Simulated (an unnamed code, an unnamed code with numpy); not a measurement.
# SnO2: deformation potentials from strained cells, part 2 of 2

Aim: how do the band edges of SnO2 move and split under small strains? The cell was relaxed beforehand at this level; its volume lies 5.1 % under that of the starting entry.

unnamed code; DFT PBEsol, scalar-relativistic, plane waves, PAW; PAW set soft_1.

So far. Step 5 (Strained cell: uniform, -0.5 %): The pressure is 2.03 GPa.

### 8. Strained cell: along y, +0.5 %

A stretch along y gives the potentials and stresses for that axis.

The cell differs from the one that the last finished run ended in (a 5.233 → 5.259 Å, b 3.497 → 3.514 Å).

input.yaml

```yaml
crystal:
  lattice:
    - [5.2589461386, 0.0, 0.0]
    - [0.0, 3.5144258257, 0.0]
    - [0.0, 0.0, 7.1503833642]
  atoms:
    - { symbol: Sn, position: [0.7641323277, 0.25, 0.4173733297] }
    - { symbol: Sn, position: [0.2358676723, 0.75, 0.5826266703] }
    - { symbol: Sn, position: [0.7358676723, 0.75, 0.9173733297] }
    - { symbol: Sn, position: [0.2641323277, 0.25, 0.0826266703] }
    - { symbol: O, position: [0.4740036974, 0.75, 0.1368020617] }
    - { symbol: O, position: [0.6209083368, 0.75, 0.6106878297] }
    - { symbol: O, position: [0.5259963026, 0.25, 0.8631979383] }
    - { symbol: O, position: [0.3790916632, 0.25, 0.3893121703] }
    - { symbol: O, position: [0.0259963026, 0.25, 0.6368020617] }
    - { symbol: O, position: [0.8790916632, 0.25, 0.1106878297] }
    - { symbol: O, position: [0.1209083368, 0.75, 0.8893121703] }
    - { symbol: O, position: [0.9740036974, 0.75, 0.3631979383] }
kpoints:
  mp_grid: { grid: [6, 8, 4] }
hamiltonian:
  xc: pbesol
  pseudopotentials: { kind: paw, paw: { folder: soft_1 }, xc_functional: pbe }
scf:
  occupations: { method: gaussian, width: 0.01 }
  n_extra_bands: 12
output:
  forces: true
  stress: true
  eigenvalues: true
  eigenstates: { kpoints: [[0.0, 0.0, 0.0], [0.0, 0.5, 0.0]] }
  write_potential: true
  volumetric_format: npy
basis:
  ecutwfc: 600.0
relax:
  adjacent_minimum: "off"
  f_tol: 0.002
  max_steps: 30
```

The run is started by

```console
> dft run input.yaml --threads 4 --pin off --max-ram 16384MiB --backend cpu --events-out ev --progress --plain --runs-dir out
```

Numbers of over 12 decimals in the logs are rounded to 6 here.

The log of the run:

```text
[...]
Crystal: 12 atoms, lattice volume = 132.155 Å³
Basis set: ecut = 600 eV, 4415 PW (Γ), exchange–correlation on 90×60×120 points (8 copies of the dense FFT grid, shifted against one another)
Bands: 64, of which v1, the nominal top of the filled ones, is band 52 counted from 1 (51 counted from 0)
Symmetry: 8 space group operations
[...]
- { symbol: O, position: [0.473602, 0.750000, 0.136052] }
    - { symbol: O, position: [0.619880, 0.750000, 0.611384] }
    - { symbol: O, position: [0.526398, 0.250000, 0.863948] }
    - { symbol: O, position: [0.380120, 0.250000, 0.388616] }
    - { symbol: O, position: [0.026398, 0.250000, 0.636052] }
    - { symbol: O, position: [0.880120, 0.250000, 0.111384] }
    - { symbol: O, position: [0.119880, 0.750000, 0.888616] }
    - { symbol: O, position: [0.973602, 0.750000, 0.363948] }
[key lines of the parts left out:]
SCF converged after 6 iterations
Free energy (F): -28283.326990 eV
Fermi energy:    11.313943 eV
P = ⅓ Tr σ = -0.5847 GPa (-5.847 kbar)
```

Wall time 93 s (4 threads of Arm Neoverse V1, shared host); peak memory 0.99 GiB.

From the run's Fermi level; bands 1 to 52 are filled. Levels at the listed points:

```tsv
k1	k2	k3	band 50 (eV)	band 51 (eV)	band 52 (eV)	band 53 (eV)	band 54 (eV)	band 55 (eV)
0	0	0	-0.9833	-0.8246	-0.3591	0.2624	3.455	3.649
0	0.5	0	-0.4775	-0.2625	-0.2625	4.239	4.239	4.489
```

### 9. Strained cell: along y, -0.5 %

The same strain reversed: the difference of the two runs gives the linear term.

The cell differs from the one that the last finished run ended in (b 3.514 → 3.479 Å).

input.yaml: that of step 8 with these lines changed.

```diff
@@ -3,3 +3,3 @@
     - [5.2589461386, 0.0, 0.0]
-    - [0.0, 3.5144258257, 0.0]
+    - [0.0, 3.4794564145, 0.0]
     - [0.0, 0.0, 7.1503833642]
```

The log of the run:

```text
[...]
Crystal: 12 atoms, lattice volume = 130.840 Å³
Basis set: ecut = 600 eV, 4365 PW (Γ), exchange–correlation on 90×60×120 points (8 copies of the dense FFT grid, shifted against one another)
Bands: 64, of which v1, the nominal top of the filled ones, is band 52 counted from 1 (51 counted from 0)
Symmetry: 8 space group operations
[...]
- { symbol: O, position: [0.474421, 0.750000, 0.137527] }
    - { symbol: O, position: [0.621879, 0.750000, 0.610016] }
    - { symbol: O, position: [0.525579, 0.250000, 0.862473] }
    - { symbol: O, position: [0.378121, 0.250000, 0.389984] }
    - { symbol: O, position: [0.025579, 0.250000, 0.637527] }
    - { symbol: O, position: [0.878121, 0.250000, 0.110016] }
    - { symbol: O, position: [0.121879, 0.750000, 0.889984] }
    - { symbol: O, position: [0.974421, 0.750000, 0.362473] }
[key lines of the parts left out:]
SCF converged after 6 iterations
Free energy (F): -28283.326902 eV
Fermi energy:    11.494879 eV
P = ⅓ Tr σ = 0.6317 GPa (6.317 kbar)
```

It took 93 s on 4 threads; peak memory 0.99 GiB.

From the run's Fermi level; bands 1 to 52 are filled. Levels at the listed points:

```tsv
k1	k2	k3	band 50 (eV)	band 51 (eV)	band 52 (eV)	band 53 (eV)	band 54 (eV)	band 55 (eV)
0	0	0	-1.031	-0.8073	-0.3899	0.2792	3.48	3.627
0	0.5	0	-0.4889	-0.2794	-0.2794	4.329	4.329	4.477
```

### 10. Strained cell: along z, +0.5 %

A stretch along z gives the potentials and stresses for that axis.

The cell differs from the one that the last finished run ended in (b 3.479 → 3.497 Å, c 7.150 → 7.186 Å).

input.yaml: that of step 9 with these lines changed.

```diff
@@ -3,4 +3,4 @@
     - [5.2589461386, 0.0, 0.0]
-    - [0.0, 3.4794564145, 0.0]
-    - [0.0, 0.0, 7.1503833642]
+    - [0.0, 3.4969411201, 0.0]
+    - [0.0, 0.0, 7.186135281]
   atoms:
```

The log of the run:

```text
[...]
Crystal: 12 atoms, lattice volume = 132.155 Å³
Basis set: ecut = 600 eV, 4409 PW (Γ), exchange–correlation on 90×60×120 points (8 copies of the dense FFT grid, shifted against one another)
Bands: 64, of which v1, the nominal top of the filled ones, is band 52 counted from 1 (51 counted from 0)
Symmetry: 8 space group operations
[...]
- { symbol: O, position: [0.473045, 0.75, 0.136045] }
    - { symbol: O, position: [0.620410, 0.75, 0.611291] }
    - { symbol: O, position: [0.526955, 0.25, 0.863955] }
    - { symbol: O, position: [0.379590, 0.25, 0.388709] }
    - { symbol: O, position: [0.026955, 0.25, 0.636045] }
    - { symbol: O, position: [0.879590, 0.25, 0.111291] }
    - { symbol: O, position: [0.120410, 0.75, 0.888709] }
    - { symbol: O, position: [0.973045, 0.75, 0.363955] }
[key lines of the parts left out:]
SCF converged after 6 iterations
Free energy (F): -28283.327278 eV
Fermi energy:    11.314003 eV
P = ⅓ Tr σ = -0.4428 GPa (-4.428 kbar)
```

Run time: 82 s. Hardware: 4 threads; peak memory 0.99 GiB; 5.3 min of CPU time.

From the run's Fermi level; bands 1 to 52 are filled. Levels at the listed points:

```tsv
k1	k2	k3	band 50 (eV)	band 51 (eV)	band 52 (eV)	band 53 (eV)	band 54 (eV)	band 55 (eV)
0	0	0	-1.004	-0.812	-0.3658	0.2706	3.467	3.622
0	0.5	0	-0.4907	-0.2708	-0.2708	4.27	4.27	4.495
```

### 11. Strained cell: along z, -0.5 %

The opposite sign, so that central differences cancel the even orders.

The cell differs from the one that the last finished run ended in (c 7.186 → 7.115 Å).

input.yaml: that of step 10 with these lines changed.

```diff
@@ -4,3 +4,3 @@
     - [0.0, 3.4969411201, 0.0]
-    - [0.0, 0.0, 7.186135281]
+    - [0.0, 0.0, 7.1146314473]
   atoms:
```

The log of the run:

```text
[...]
Crystal: 12 atoms, lattice volume = 130.840 Å³
Basis set: ecut = 600 eV, 4337 PW (Γ), exchange–correlation on 90×60×120 points (8 copies of the dense FFT grid, shifted against one another)
Bands: 64, of which v1, the nominal top of the filled ones, is band 52 counted from 1 (51 counted from 0)
Symmetry: 8 space group operations
[...]
- { symbol: O, position: [0.474940, 0.750000, 0.137575] }
    - { symbol: O, position: [0.621418, 0.750000, 0.610054] }
    - { symbol: O, position: [0.525060, 0.250000, 0.862425] }
    - { symbol: O, position: [0.378582, 0.250000, 0.389946] }
    - { symbol: O, position: [0.025060, 0.250000, 0.637575] }
    - { symbol: O, position: [0.878582, 0.250000, 0.110054] }
    - { symbol: O, position: [0.121418, 0.750000, 0.889946] }
    - { symbol: O, position: [0.974940, 0.750000, 0.362425] }
[key lines of the parts left out:]
SCF converged after 6 iterations
Free energy (F): -28283.327249 eV
Fermi energy:    11.494356 eV
P = ⅓ Tr σ = 0.4601 GPa (4.601 kbar)
```

Run time: 80 s. Hardware: 4 threads; peak memory 0.98 GiB.

From the run's Fermi level; bands 1 to 52 are filled. Levels at the listed points:

```tsv
k1	k2	k3	band 50 (eV)	band 51 (eV)	band 52 (eV)	band 53 (eV)	band 54 (eV)	band 55 (eV)
0	0	0	-1.012	-0.8182	-0.3824	0.2711	3.466	3.652
0	0.5	0	-0.4755	-0.2712	-0.2712	4.299	4.299	4.47
```

### 12. Deformation potentials

Levels of different cells share no zero. Differences between bands need none; single edges are taken against the potential at the nuclei and a deep semicore band.

This step: DFT PBEsol, scalar-relativistic, plane waves, PAW; PAW set soft_1 (unnamed code with numpy post-processing).

This step gave:

- modulus for uniform scaling (Voigt): 130 GPa
- conduction volume potential: -3.611 eV, from the deepest semicore band
- valence volume potential: 0.224 eV, from the deepest semicore band
- longitudinal constants: 312.2, 162.9, 132.8 GPa, along x, y and z of the run's Cartesian frame, ions relaxed
- effective acoustic potentials: 5.15, 0.6 eV, electrons and holes, as the scattering model takes them: the volume part, with a shear part where a uniaxial potential or b and d were obtained; below cubic symmetry the r.m.s. over the strain directions that were run, each counted once
- bulk modulus: 103.1 GPa
- volume deformation potential of the gap: -3.835 eV, dE_gap/dlnV
- pressure coefficient of the gap: 13.8 meV/GPa

Central differences at +-0.005; hydro per unit volume strain; mean over a degenerate set; potential at the nuclei: smooth potential under a Gaussian of 0.2 Å, mean over atoms; neither reference gives absolute potentials. Deformation, by row:

```tsv
strain	band	point	kx (Å⁻¹)	ky (Å⁻¹)	kz (Å⁻¹)	dE/d(strain), from the electrostatic potential at the nuclei (eV)	the same from the deepest semicore band (eV)	lowest branch less the mean (eV)	highest branch less the mean (eV)
hydro	conduction	Γ	0	0	0	-2.676	-3.611	-	-
hydro	valence	Y	0	-0.898	0	1.159	0.224	0	0
xx	conduction	Γ	0	0	0	-6.688	-8.495	-	-
xx	valence	Y	0	-0.898	0	1.25	-0.558	0	0
yy	conduction	Γ	0	0	0	-1.59	-2.665	-	-
yy	valence	Y	0	-0.898	0	1.775	0.7	0	0
zz	conduction	Γ	0	0	0	0.33	0.425	-	-
zz	valence	Y	0	-0.898	0	0.42	0.514	0	0
```

One per cent more volume, by uniform scaling, moves the gap of 0.54 eV by -38 meV.

### 13. What came out

| Quantity | Value |
| --- | --- |
| modulus for uniform scaling (Voigt) | 130 GPa |
| conduction volume potential | -3.611 eV, from the deepest semicore band |
| valence volume potential | 0.224 eV, from the deepest semicore band |
| longitudinal constants | 312.2, 162.9, 132.8 GPa, along x, y and z of the run's Cartesian frame, ions relaxed |
| effective acoustic potentials | 5.15, 0.6 eV, electrons and holes, as the scattering model takes them: the volume part, with a shear part where a uniaxial potential or b and d were obtained; below cubic symmetry the r.m.s. over the strain directions that were run, each counted once |
| bulk modulus | 103.1 GPa |
| volume deformation potential of the gap | -3.835 eV, dE_gap/dlnV |
| pressure coefficient of the gap | 13.8 meV/GPa |

What this shows: The gap changes by -3.83 eV per unit of uniform volume strain, and by 14 meV per GPa of hydrostatic pressure. Uniform shrinking of the cell opens the gap. Pressure strains the axes unevenly, the soft one most, so the pressure coefficient follows from the strain along each axis and is not the volume potential over the bulk modulus. Differences between bands need no reference. Shifts of a single edge depend on the reference, and neither one used here is absolute. Spin–orbit coupling is left out, which can shift and split bands of the heavier elements. Principal masses come from a fit over all directions and scatter against single directions by up to about 15 % where the bands are not parabolic. The PAW files were made for PBE, whichever functional acts on the valence electrons. Below cubic symmetry pressure strains the axes unequally, so the pressure coefficient is built from the potentials along the axes and differs from −a/B.

[Launcher and loader lines and one remark on files are left out of these logs.]

[Logs are printed without paths, hosts, clocks, repeated set-up lines and the standing remarks that a program may print on its own settings, such as how far it seeks lower states.]

[Hosts, paths, dates, database ids (printed as entryN), source tags and the programs' standing remarks are cut or masked in the printed files.]
